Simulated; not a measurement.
# MnI2 (model structure): what the settings do to the optical spectrum

Settings are changed, step by step, from a base run on MnI2 (model structure). The structure is a model built here, which may or may not match a known phase.

Program: an electronic-structure code. Level of theory: DFT, PBE+U, plane-wave PAW, default files, scalar-relativistic, independent-particle optical response without local fields. Results are calculated unless marked as measured.

**1. The starting structure**

The cell holds 3 atoms: 2 I and 1 Mn. Cell: a = 4.224 Å, b = 4.224 Å, c = 30.361 Å, α = 90.0°, β = 90.0°, γ = 60.0°. All Br replaced by I in a single layer of MnBr2. Vacuum lies along c. The height across the vacuum is the one that the program set for its solve, not the one typed.

**2. Relaxation**

Spectra hang on bond lengths, so the cell is first brought to its minimum.

This step: DFT, PBE+U, plane-wave PAW, default files, scalar-relativistic, relaxation.

Contents of input.yaml:

```yaml
crystal:
  lattice:
    - [4.22412558, 0.0, 0.0]
    - [2.11206278, 3.65820006, 0.0]
    - [0.0, 0.0, 19.00877751]
  atoms:
    - { symbol: I, position: [0.66666667, 0.66666667, 0.41371666] }
    - { symbol: I, position: [0.33333333, 0.33333333, 0.58628334] }
    - { symbol: Mn, position: [0.0, 0.0, 0.5], spin: 4.0 }
  periodic: [true, true, false]
magnetization:
  spin_polarized: true
kpoints:
  mp_grid: { grid: [7, 7, 1] }
scf:
  occupations: { method: fermi_dirac, width: 0.05 }
hamiltonian:
  xc: pbe
  pseudopotentials: { kind: paw }
  hubbard: [{ species: Mn, l: d, u_eff: 3.9 }]
output:
  forces: true
  stress: true
relax:
  f_tol: 0.02
  max_steps: 50
  cell: {}
```

Command:

```sh
$ dft run input.yaml --threads 4 --pin off --max-ram 8192MiB --backend cpu --events-out ev --progress --plain --runs-dir out
```

Numbers of over 12 decimals in the logs are rounded to 6 here.

The program printed:

```text
[...]
F+E_penalty+E_count = -18925.36879725 eV   max|allowed force component| = 1.917e-3 eV/Å   (the final SCF, on the basis selected at the relaxed cell)
  cell:  # Å, volume = 468.2989 Å³
    - [4.220281, 5.768247404019718e-9, 0]
    - [2.110140, 3.654870, 0]
    - [0, 0, 30.360563]
  atoms:
    - { symbol: I, position: [0.666667, 0.666667, 0.257912] }
    - { symbol: I, position: [0.333333, 0.333333, 0.368189] }
    - { symbol: Mn, position: [0, 0, 0.313050] }
[key lines of the parts left out:]
SCF converged after 6 iterations
Magnetization: 5.0000 μB (27.0000 up, 22.0000 down)
Free energy (F): -18925.368797 eV
Fermi energy:    -4.623410 eV
P = ½ c Tr σ = 0.0123 N/m
```

It took 27 s on 4 threads of Intel Xeon Platinum 8259CL at 2.50GHz (Skylake/Cascade Lake), shared host; peak memory 1.1 GiB; 98 s of CPU time.

With the open boundary the program solves in a cell lengthened to 30.4 Å along the normal; volumes below are of that cell.

Relaxation path:

| step | energy less that of the first step (eV) | largest force component (eV/Å) | volume (Å³) |
| --- | --- | --- | --- |
| 1 | 0.0000 | 0.1555 | 469.15 |
| 2 | -0.0021 | 0.1149 | 467.08 |
| 3 | -0.0050 | 0.0017 | 468.30 |
| 4* | -0.0049 | 0.0019 | 468.30 |
| 4* | -0.0049 | 0.0019 | 468.30 |

Relaxation steps marked * repeat the geometry before them on a plane-wave basis chosen anew for their cell, so energy and pressure can jump there.

Forces are held to the 12 operations that the run works with; a distortion that breaks them can't arise in this run.

| cell as run | before | after | change |
| --- | --- | --- | --- |
| a (Å) | 4.224 | 4.220 | -0.1 % |
| b (Å) | 4.224 | 4.220 | -0.1 % |

The atoms that moved most (Å, along periodic axes as changes of fractional coordinates times the final cell, across vacuum about the mean position):

| atom | dx | dy | dz | length |
| --- | --- | --- | --- | --- |
| I1 | 0.000 | 0.000 | -0.034 | 0.034 |
| I2 | 0.000 | 0.000 | 0.034 | 0.034 |

The relaxed structure:

```
I Mn
1.0
     4.22028    0.00000    0.00000
     2.11014    3.65487    0.00000
     0.00000    0.00000   30.36056
I Mn
2 1
Direct
  0.66667 0.66667 0.25791
  0.33333 0.33333 0.36819
  0.00000 0.00000 0.31305
```

The relaxation ends with a largest force component of 0.0019 eV/Å.

**3. Spectrum**

With the density converged, the vertical transitions are summed over the zone.

This step: DFT, PBE+U, plane-wave PAW, default files, scalar-relativistic, independent-particle optical response without local fields.

input.yaml, the sections that differ from step 2:

```yaml
crystal:
  lattice:
    - [4.2202805976, 5.8e-09, 0.0]
    - [2.1101402938, 3.6548702115, 0.0]
    - [0.0, 0.0, 18.35]
  atoms:
    - { symbol: I, position: [0.6666666667, 0.6666666667, 0.4087722305] }
    - { symbol: I, position: [0.3333333333, 0.3333333333, 0.5912277695] }
    - { symbol: Mn, position: [0.0, 0.0, 0.5], spin: 4.0 }
scf:
  occupations: { method: gaussian, width: 0.02 }
output:
  optics:
    e_range: [0, 15]
    de: 0.05
    sigma: 0.1
    nscf_kmesh: { grid: [15, 15, 1] }
    bands: { spectra_wanted_up_to: 15 }
# magnetization, kpoints, hamiltonian: as in step 2
# relax: removed
```

The program printed:

```text
[...]
Crystal: 3 atoms, lattice volume = 283.041 Å³
Basis set: ecut = 420 eV, 5491 PW (Γ)
Bands: 32, of which v1, the nominal top of the filled ones, is band 25 counted from 1 (24 counted from 0)
[...]
k-points: 8 of 49
[...]
SCF 1 converged in 15 iterations: F = -18925.368799 eV  dr2 = 1.79e-13
[...]
SCF converged after 15 iterations
Magnetization: 5.0000 μB (27.0000 up, 22.0000 down)
[...]
Free energy (F): -18925.368799 eV
[...]
Fermi energy:    -0.237034 eV
[...]
(head of the table of spectra)
# eps_inf(xx yy zz) = 2.638466 2.638466 2.398756
# eps_inf_bands = all
# eps_inf_summed_bands(xx yy zz) = 2.606657 2.606657 2.366883
# eps_inf_completed(xx yy zz) = 2.638466 2.638466 2.398756
# k_sum = mesh_cells
# eps2_relative_error = 0.0007
# eps_inf_relative_error = 0.0039
# f_sum_n_eff(xx yy zz) = 23.735722 23.735722 23.719309 of n_electrons = 49.000000
# f_sum_n_eff_momentum_only(xx yy zz) = 15.156761 15.156761 15.116342
# n_bands = 82
# n_bands_set_by = photon_energy
# valid_up_to_ev = 20.032483
# evaluated_top_ev = 104.500000
# all_electron_strengths = true
# band_completion = completed
# lanczos_steps = 8
# wanted_up_to_ev = 15.000000
# change_inside_cells = 0.0005 (estimated)
```

The job ended after 83 s (4 threads; peak memory 1.9 GiB).

Numbers from this step:

- magnetization: 5 μB
- absolute magnetization: 5.004 μB
- site moments: 0.04035, 0.04035, 4.661 μB
- static polarisability along x: 2.393 Å
- onset (0.5 % absorbance, or the direct gap if higher): 3.526 eV
- strongest absorbance peak: 6.573 eV
- peak absorbance: 17.94 %
- least direct gap on the mesh: 3.221 eV
- bands summed: 82
- spectra valid up to: 20.03 eV
- program's estimate of the k-sum error in Im epsilon: 0.07 %
- electrons in the f-sum: 23.74

The absorbance of the free sheet, E ∥ x or y has structure finer than the step of the table below, so its rows give means over 0.5 eV, whole bins alone (the curve runs from 0 to 15 eV). Peaks (eV: height): 4.85: 13.8, 5.25: 16.0, 6.55: 17.9, 7.45: 13.0, 8.65: 13.5.

Absorbance of the free sheet, E ∥ x or y against photon energy; means over each step:

| photon energy (eV) | absorbance of the free sheet, E ∥ x or y (%) |
| --- | --- |
| 2.5 | 0 |
| 3.0 | 0.00352 |
| 3.5 | 1.05 |
| 4.0 | 4.46 |
| 4.5 | 11.6 |
| 5.0 | 13.2 |
| 5.5 | 12.2 |
| 6.0 | 12.6 |
| 6.5 | 16.2 |
| 7.0 | 11.2 |
| 7.5 | 12.4 |
| 8.0 | 11.0 |
| 8.5 | 13.1 |
| 9.0 | 10.6 |
| 9.5 | 8.95 |
| 10.0 | 7.37 |
| 10.5 | 7.63 |
| 11.0 | 6.58 |
| 11.5 | 5.58 |
| 12.0 | 4.42 |
| 12.5 | 4.00 |
| 13.0 | 3.67 |
| 13.5 | 3.59 |
| 14.0 | 3.43 |
| 14.5 | 2.92 |

**4. Settings drawn wide**

A run with unusual but legal settings.

Changes to input.yaml since step 3:

```diff
@@ -9,2 +9,3 @@
     - { symbol: Mn, position: [0.0, 0.0, 0.5], spin: 4.0 }
+  symmetry: { detect: false }
 magnetization:
@@ -15,2 +16,3 @@
   occupations: { method: gaussian, width: 0.02 }
+  lower_state_search: light
 hamiltonian:
```

The program printed:

```text
I: projections on atomic orbitals take those of the free atom [Kr] 4d10 5s2 5p5, of charge +0.00 (hamiltonian.pseudopotentials.projection_atoms); the dataset's partial waves leave at most 9.4e-6 of an orbital's norm unspanned inside its sphere
Mn: projections on atomic orbitals take those of the free atom [Ne] 3s2 3p6 3d5 4s2, of charge +0.00 (hamiltonian.pseudopotentials.projection_atoms); the dataset's partial waves leave at most 9.0e-7 of an orbital's norm unspanned inside its sphere
Engine: dft, x86_64-unknown-linux-gnu
Pseudopotentials: kind: paw
Pseudopotential: I, paw, valence charge 17, recommended cutoff 420 eV (normal), I.paw
Pseudopotential: Mn, paw, valence charge 15, recommended cutoff 420 eV (normal), Mn.paw
Functional definition: PBE
  parameter kappa = 0.804
  parameter beta = 0.066725
  exchange = pbe_x(kappa = kappa, mu = beta*pi^2/3)
  correlation = pbe_c(beta = beta)
Crystal: 3 atoms, lattice volume = 283.041 Å³
Basis set: ecut = 420 eV, 5491 PW (Γ)
Bands: 32, of which v1, the nominal top of the filled ones, is band 25 counted from 1 (24 counted from 0)
Symmetry: 1 space group operations
k-points: 25 of 49 (time reversal used)
Non-local potential: I, projectors of the file, l = 0: 2, l = 1: 2, l = 2: 2, l = 3: 2
Non-local potential: Mn, projectors of the file, l = 0: 3, l = 1: 2, l = 2: 3, l = 3: 1
PAW form: soft (Blöchl's): semilocal exchange-correlation on the pseudo side does not see the compensation charge
PAW one-centre angular grid: I, 590 points (default); XC on 64 Gauss nodes
PAW one-centre angular grid: Mn, 590 points (default); XC on 64 Gauss nodes
Initial density: superposition of atomic densities (neutral atoms: chi_scale 0, normalization atom)
Starting moments: Σ|m| = 4 μB on 1 of 3 sites
Initial wavefunctions: pseudopotential atomic-orbital guess
Functional: x = pbe(κ = 0.804, μ = 0.219515), c = pbe(β = 0.066725)
iter 1 solved again at ethr=7.33e-4 eV; its pass at ethr=3.10e-3 eV (dr2=3.59e-1 eV) is discarded
SCF iter   1: F=—  HF=-18924.727577 eV  |F-HF|=—  |Δ(HF+E_count)|=         —  Δρ=2.32e-2 (↑2.32e-2 ↓1.61e-2)  dr2=3.47e-1  dr2_m=9.20e-1  M=5.000 μB ∫|m|=5.000 μB  β_m=1.00  ethr=7.33e-4  ⟨swp⟩=1.4  Hψ=10669  notcnv=0
preconditioner: auto → Resta (q_TF=auto, 2.037 Å⁻¹)  ε∞=2.2  [insulator: Δε(μ)=2.140 eV  Ē_g=9.138 eV  σ=0.020 eV  W_gap=1.00  n_scr=52 (ndim 8)  ℏωp=10.1 eV  f_vac=0.626  D(μ)=0.00/eV (n_scr^D=0)  ε∞_Penn≈2.2  vacuum switching on, ρ_ref=6.1e-3 e/Å³]
spin=Collinear: Resta preconditioning applied to the charge; magnetization (m = ρ↑ − ρ↓) channel mixes plain (no charge-response kernel on spin).
[...]
SCF iter  14: F=—  HF=-18925.368799 eV  |F-HF|=—  |Δ(HF+E_count)|=  6.62e-10  Δρ=5.17e-8 (↑5.07e-8 ↓5.17e-8)  dr2=1.35e-11  dr2_m=3.42e-12  M=5.000 μB ∫|m|=5.005 μB  β_m=0.82  ethr=1.00e-12  ⟨swp⟩=2.3  Hψ=2442  notcnv=0  defer=49
SCF iter  15: F=-18925.368799 eV  HF=-18925.368799 eV  |F-HF|=1.09e-11  |Δ(HF+E_count)|=  3.64e-12  Δρ=1.19e-8 (↑1.04e-8 ↓1.19e-8)  dr2=1.40e-12  dr2_m=2.27e-13  M=5.000 μB ∫|m|=5.005 μB  ethr=1.00e-12  ⟨swp⟩=8.1  Hψ=5217  notcnv=0
SCF 1 converged in 15 iterations: F = -18925.368799 eV  dr2 = 1.40e-12
[...]
NSCF: frozen V_eff on 113 k-points
WARN: the run was ended behind the SCF: a stop after 89 completed k-points of the optical sum inside the mesh's cells. The result of record stands; what else was asked for is given out only as far as it was finished by then, or is formed of that. The run will not end as completed
SCF converged after 15 iterations
Magnetization: 5.0000 μB (27.0000 up, 22.0000 down)
Absolute magnetization: 5.0039 μB (∫|ρ↑−ρ↓|, with the PAW one-centre terms)
Spin contamination: 0.0135 ħ² per cell (⟨S²⟩ above its minimum at these occupations)
Per-site moments (μB) at R_I (Å): [(0.040351, 1.219445), (0.040351, 1.219445), (4.660775, 1.219445)]
Free energy (F): -18925.368799 eV
Harris-Foulkes:  -18925.368799 eV  (|F-HF|=1.09e-11)
Internal energy: -18925.368799 eV  (E = F + TS)
E sigma→0 (E₀):  -18925.368799 eV
Fermi energy:    -0.237034 eV
--- Per-component energies (eV) ---
  E_band       = -1498.994023
  E_kinetic    = 672.351855
  E_local      = -28639.099362  (includes V_loc(G=0)·N_el)
  E_nonlocal   = 72.374426
  E_hartree    = 13972.207936
  E_xc         = -364.922128
  E_vxc        = -396.065956  (∫ρ·V_xc dr)
  E_hubbard    = 0.460685  (on-site DFT+U / exact-exchange correction)
  E_vhub       = -9.302172  (the Hubbard potential's part of the band-sum identity)
  E_paw        = -10940.475806  (= ΣΔE_a)
  E_vpaw       = -1143.668636  (= ΣTr[D̂ρ^β])
  E_aug_tail   = -0.000055  (compensation charges beyond the density's cutoff)
  E_ewald      = 6301.733649
  E_smearing   = -0.000000  (= −TS)
  E_closure    = 0.000000  (closes the sum)
  Σ components = -18925.368799   (vs F -18925.368799, Δ=0.00e0)
--- Band table (eV; the first three rows and the last of 50) ---
  k-point 0 ↑: bands = [... 21 lower, -4.7417, -2.6984, -2.1589, -2.1589, -1.6964, -1.6964, 1.6396, 2.6791, ... 3 higher]
  k-point 1 ↑: bands = [... 21 lower, -4.7774, -2.8721, -2.5851, -2.4012, -2.2644, -1.7251, 2.1566, 3.2851, ... 3 higher]
  k-point 2 ↑: bands = [... 21 lower, -4.9590, -3.9284, -3.1364, -2.8741, -2.3073, -1.8102, 1.9471, 3.4204, ... 3 higher]
  k-point 24 ↓: bands = [... 21 lower, -2.8774, 1.4865, 1.7750, 1.8001, 2.0927, 2.1421, 2.8702, 4.2690, ... 3 higher]
Occupation matrices written to <dir>
Error: SIGTERM received: cancelled by the caller after 89 completed k-points of the optical sum inside the mesh's cells, in an analysis behind the self-consistent cycle: that cycle's result was reported, and what else the deck asks for behind it is given out only as far as it was finished by then, or is formed of that: a new run makes the rest, from the state that this one saved, where it saved one
```

Elapsed: 7.7 min, on 4 threads; peak memory 4.9 GiB.

The column dr2 measures how far the density is from self-consistency, as an energy; F and HF (Harris–Foulkes) agree once it is small.

The run was cut off at the time limit after its SCF cycle had converged; no result of it is taken.

The program's message: “Error: SIGTERM received: cancelled by the caller after 89 completed k-points of the optical sum inside the mesh's cells, in an analysis behind the self-consistent cycle: that cycle's result was report …”

**5. Uniaxial strain, x -2.0 %**

How does the response follow a deformation of the cell?

input.yaml, the sections that differ from step 4:

```yaml
crystal:
  lattice:
    - [4.1358749856, 5.8e-09, 0.0]
    - [2.0679374879, 3.6548702115, 0.0]
    - [0.0, 0.0, 18.35]
  atoms:
    - { symbol: I, position: [0.6666666667, 0.6666666667, 0.4087722305] }
    - { symbol: I, position: [0.3333333333, 0.3333333333, 0.5912277695] }
    - { symbol: Mn, position: [0.0, 0.0, 0.5], spin: 4.0 }
scf:
  occupations: { method: gaussian, width: 0.02 }
output:
  optics:
    e_range: [0, 15]
    de: 0.05
    sigma: 0.1
    nscf_kmesh: { grid: [14, 14, 1] }
    bands: { spectra_wanted_up_to: 15 }
# magnetization, kpoints, hamiltonian: as in step 4
```

The program printed:

```text
[...]
Crystal: 3 atoms, lattice volume = 277.380 Å³
Basis set: ecut = 420 eV, 5343 PW (Γ)
Bands: 32, of which v1, the nominal top of the filled ones, is band 25 counted from 1 (24 counted from 0)
[...]
k-points: 16 of 49
[...]
SCF 1 converged in 15 iterations: F = -18925.361545 eV  dr2 = 1.31e-13
[...]
SCF converged after 15 iterations
Magnetization: 5.0000 μB (27.0000 up, 22.0000 down)
[...]
Free energy (F): -18925.361545 eV
[...]
Fermi energy:    -0.087628 eV
[...]
(head of the table of spectra)
# eps_inf(xx yy zz) = 2.659142 2.661842 2.419812
# eps_inf_bands = all
# eps_inf_summed_bands(xx yy zz) = 2.627145 2.629895 2.387791
# eps_inf_completed(xx yy zz) = 2.659142 2.661842 2.419812
# k_sum = mesh_cells
# eps2_relative_error = 0.0008
# eps_inf_relative_error = 0.0039
# f_sum_n_eff(xx yy zz) = 23.938502 23.942014 23.928748 of n_electrons = 49.000000
# f_sum_n_eff_momentum_only(xx yy zz) = 15.183674 15.191637 15.160232
# n_bands = 82
# n_bands_set_by = photon_energy
# valid_up_to_ev = 20.135635
# evaluated_top_ev = 104.700000
# all_electron_strengths = true
# band_completion = completed
# lanczos_steps = 8
# wanted_up_to_ev = 15.000000
# change_inside_cells = 0.0005 (estimated)
```

Run time: 2.9 min. Hardware: 4 threads; peak memory 3 GiB; 8.6 min of CPU time.

Read-outs, printed or worked out from the files:

- absolute magnetization: 5.003 μB
- site moments: 0.04343, 0.04343, 4.641 μB
- static polarisability along x: 2.423 Å
- onset (0.5 % absorbance, or the direct gap if higher): 3.492 eV
- strongest absorbance peak: 6.565 eV
- peak absorbance: 19.12 %
- least direct gap on the mesh: 3.211 eV
- spectra valid up to: 20.14 eV
- program's estimate of the k-sum error in Im epsilon: 0.08 %
- electrons in the f-sum: 23.94

The atoms keep their fractional positions in the strained cell; they aren't relaxed.

The static polarisability goes from 2.39 to 2.42 Å, the least direct gap goes from 3.22 to 3.21 eV, the onset goes from 3.53 to 3.49 eV and the strongest peak stays at 6.57 eV, at 2.1 times the base run's time.

**6. One more variant**

In this try the input is made faulty on purpose, to show what that does.

Contents of input.yaml:

```yaml
crystal:
  lattice:
    - [4.2202805976, 5.8e-09, 0.0]
    - [2.1101402938, 3.6548702115, 0.0]
    - [0.0, 0.0, 18.35]
  atoms:
    - { symbol: I, position: [0.6666666667, 0.6666666667, 0.4087722305] }
    - { symbol: I, position: [0.3333333333, 0.3333333333, 0.5912277695] }
    - { symbol: Mn, position: [0.0, 0.0, 0.5], spin: 4.0 }
magnetization:
  spin_polarized: true
  spin_orbit: true
kpoints:
  mp_grid: { grid: [7, 7, 1] }
scf:
  occupations: { method: gaussian, width: 0.02 }
  max_iter: 60
hamiltonian:
  xc: pbe
  pseudopotentials: { kind: nc }
  hubbard: [{ species: Mn, l: d, u_eff: 3.9 }]
output:
  optics:
    e_range: [0, 15]
    de: 0.05
    sigma: 0.1
    nscf_kmesh: { grid: [15, 15, 1] }
    bands: { spectra_wanted_up_to: 15 }
```

The program printed:

```text
Error: 2 input errors — fix all and re-run
  1. inconsistent input (magnetization.spin_orbit, magnetization.noncollinear): true requires noncollinear: true — spin–orbit coupling acts on 2-spinor wavefunctions; set both flags
  2. inconsistent input (magnetization.spin_orbit, hamiltonian.pseudopotentials.kind): true requires a fully-relativistic hamiltonian.pseudopotentials.kind (nc_fr or paw_fr), or kind: all_electron without datasets and paw, which then solves Dirac's equation on LAPW. paw_fr resolves this project's PAW files (source: dft) by j as it reads them
```

Run time: 0.03 s. Hardware: 4 threads; peak memory 0.042 GiB.

The run ended with an error.

The program's message: “Error: 2 input errors — fix all and re-run”

The change that led to it: magnetization and hamiltonian.pseudopotentials = {"kind": "nc"}.

The cure is to go back to the base run's input.

(Continued in part 2 of 2.)

[Logs are printed without paths, hosts, clocks, repeated set-up lines and the standing remarks that a program may print on its own settings, such as how far it seeks lower states.]

[Hosts, paths, dates, database ids (printed as entryN), source tags and the programs' standing remarks are cut or masked in the printed files.]
